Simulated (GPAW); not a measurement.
## A GW run on CuI (Marshite) in GPAW, with inputs changed

A base run on CuI (Marshite), then changed inputs.

Program: GPAW 26.7.0. Level of theory: PBE and many-body steps on it, plane waves. Results are calculated unless marked as measured.

Report form: the programs' logs are mostly left out.

The database entry behind the starting cell differs from later determinations by our own check (about 0.15 % long (mineral sample)), so it need not match the best structure at ambient conditions.

### Step 1. Set-up

It takes space group F-43m (No. 216, cubic). The conventional cell has a = 6.063 Å, b = 6.063 Å, c = 6.063 Å, α = 90.00°, β = 90.00°, γ = 90.00°. Nearest to Cu lie 4 I at 2.63 Å. Nearest to I lie 4 Cu at 2.63 Å. Farther neighbours and most contacts between anions are not listed.

Coordinates:

```cif
data_structure
_symmetry_space_group_name_H-M 'P 1'
_symmetry_Int_Tables_number 1
_cell_length_a 4.2872
_cell_length_b 4.2872
_cell_length_c 4.2872
_cell_angle_alpha 60.000
_cell_angle_beta 60.000
_cell_angle_gamma 60.000
_cell_volume 55.72
loop_
_atom_site_label
_atom_site_type_symbol
_atom_site_fract_x
_atom_site_fract_y
_atom_site_fract_z
_atom_site_occupancy
Cu1 Cu 0.25000 0.25000 0.25000 1
I2 I 0.00000 0.00000 0.00000 1
```

The cell and positions come from the Crystallography Open Database and are kept as given unless a step says otherwise. Spin-orbit coupling is left out unless a step names it.

### Step 2. Base

This step: GPAW 26.7.0; G0W0 on PBE, plane waves, PAW.

G0W0 replaces the xc potential by the self-energy, built once from these orbitals. Only a window of levels is corrected, while the sums run over the empty bands that the input names.

Contents of run.py:

```python
import json
import numpy as np
from gpaw.mpi import world
from gpaw.response.g0w0 import G0W0

gw = G0W0('full.gpw',
    filename='gw',
    kpts=[0],
    bands=(7, 11),
    ecut=90,
    nbands=108,
    integrate_gamma='WS',
    ppa=True)
gw.calculate()
res = {mode: {k: v for k, v in r.items() if k != 'sigma_eskwn'}
       for mode, r in gw.all_results.items()}

if world.rank == 0:
    with open('result.json', 'w') as f:
        json.dump(res, f, default=lambda x: x.tolist())
```

Launch:

```bash
> mpirun -n 4 gpaw python run.py
```

It took 24 s on 4 MPI ranks of Arm Neoverse V1, shared host; peak memory 1.3 GiB; 95 s of CPU time.

This step gave:

- G0W0 gap on the points computed: 2.223 eV
- least direct G0W0 gap on the computed points: 2.223 eV
- Z at the valence top: 0.7447
- Z at the conduction bottom: 0.8124
- starting gap on the mesh: 1.138 eV
- k of the valence top: 0, 0, 0
- k of the conduction bottom: 0, 0, 0

The gap on the mesh goes from 1.14 eV to 2.22 eV, a correction of +1.09 eV.

### Step 3. Fit frequency of the plasmon pole

Changes to run.py since step 2:

```diff
@@ -9,6 +9,7 @@
     bands=(7, 11),
-    ecut=90,
-    nbands=108,
+    ecut=120,
+    nbands=166,
     integrate_gamma='WS',
-    ppa=True)
+    ppa=True,
+    E0=15.0)
 gw.calculate()
```

Launch:

```bash
> mpirun -n 4 gpaw python run.py
```

Run time: 39 s. Hardware: 4 MPI ranks; peak memory 1.4 GiB.

This step gave:

| Item | Value |
| --- | --- |
| G0W0 gap on the points computed | 2.126 eV |
| least direct G0W0 gap on the computed points | 2.126 eV |
| Z at the valence top | 0.7216 |
| Z at the conduction bottom | 0.8010 |
| starting gap on the mesh | 1.138 eV |
| k of the valence top | 0, 0, 0 |
| k of the conduction bottom | 0, 0, 0 |

Against G0W0 in GPAW (4×4×4 mesh, 108 bands, screening to 90 eV, Godby-Needs plasmon pole), the gap moves by −0.098 eV.

### Step 4. Point outside the list

Changes to run.py since step 3:

```diff
@@ -7,3 +7,3 @@
     filename='gw',
-    kpts=[0],
+    kpts=[13],
     bands=(7, 11),
@@ -12,4 +12,3 @@
     integrate_gamma='WS',
-    ppa=True,
-    E0=15.0)
+    ppa=True)
 gw.calculate()
```

Launch:

```bash
> mpirun -n 4 gpaw python run.py
```

Run time: 12 s. Hardware: 4 MPI ranks; peak memory 0.57 GiB.

The run stopped with an error after 12 s.

The program's words: IndexError: index 13 is out of bounds for axis 0 with size 8

The fault put into this input: point outside the list.

### Step 5. The runs together

Times are wall times on 4 MPI ranks of Arm Neoverse V1, shared host, good to a factor of about two.

| run | mesh | bands | screening cutoff (eV) | DFT gap (eV) | gap on the mesh (eV) | direct (eV) | time |
| --- | --- | --- | --- | --- | --- | --- | --- |
| base | 4×4×4 | 108 | 90 | 1.138 | 2.223 | 2.223 | 24 s |
| fit frequency of the plasmon pole | 4×4×4 | 166 | 120 | 1.138 | 2.126 | 2.126 | 39 s |

### Step 6. Outcome

* base: 2.223 eV
* fit frequency of the plasmon pole: 2.126 eV
* known limits: not at the basis limit; d shell near the gap, gap tends to lie low; no spin-orbit coupling

In words: Fit frequency of the plasmon pole: −0.098 eV against base (keys changed: ecut_chi, nbands and E0; the shift is their joint effect). Bands and cutoff are finite, so the gap is not at the basis limit. The miss can reach some tenths of an eV and take either sign; the mesh is an error of its own. These stock PAW sets were not made for GW; the filled d or f shell of I lies in the frozen core, which bears on start and correction. In the G0W0 runs levels were corrected at 1 k point alone, so a gap called «on the mesh» is the least over those, and an edge elsewhere would be missed. A d shell, filled or nearly so, lies near the gap. One-shot GW converges very slowly in bands there, not always from below, and on a semilocal start the gap tends to come out low; starts rich in exact exchange can overshoot instead. The many-body steps are scalar-relativistic: spin-orbit coupling is not in them.

[Paths, hosts, dates, memory and timing lines, banners, echoed tables and standing remarks are left out of the program output.]

[Logs are printed without paths, hosts, clocks, repeated set-up lines and the standing remarks that a program may print on its own settings, such as how far it seeks lower states.]

[Runs of the session that timed out or met a known fault of the program may be left out.]

[Hosts, paths, dates, database ids (printed as entryN), source tags and the programs' standing remarks are cut or masked in the printed files.]
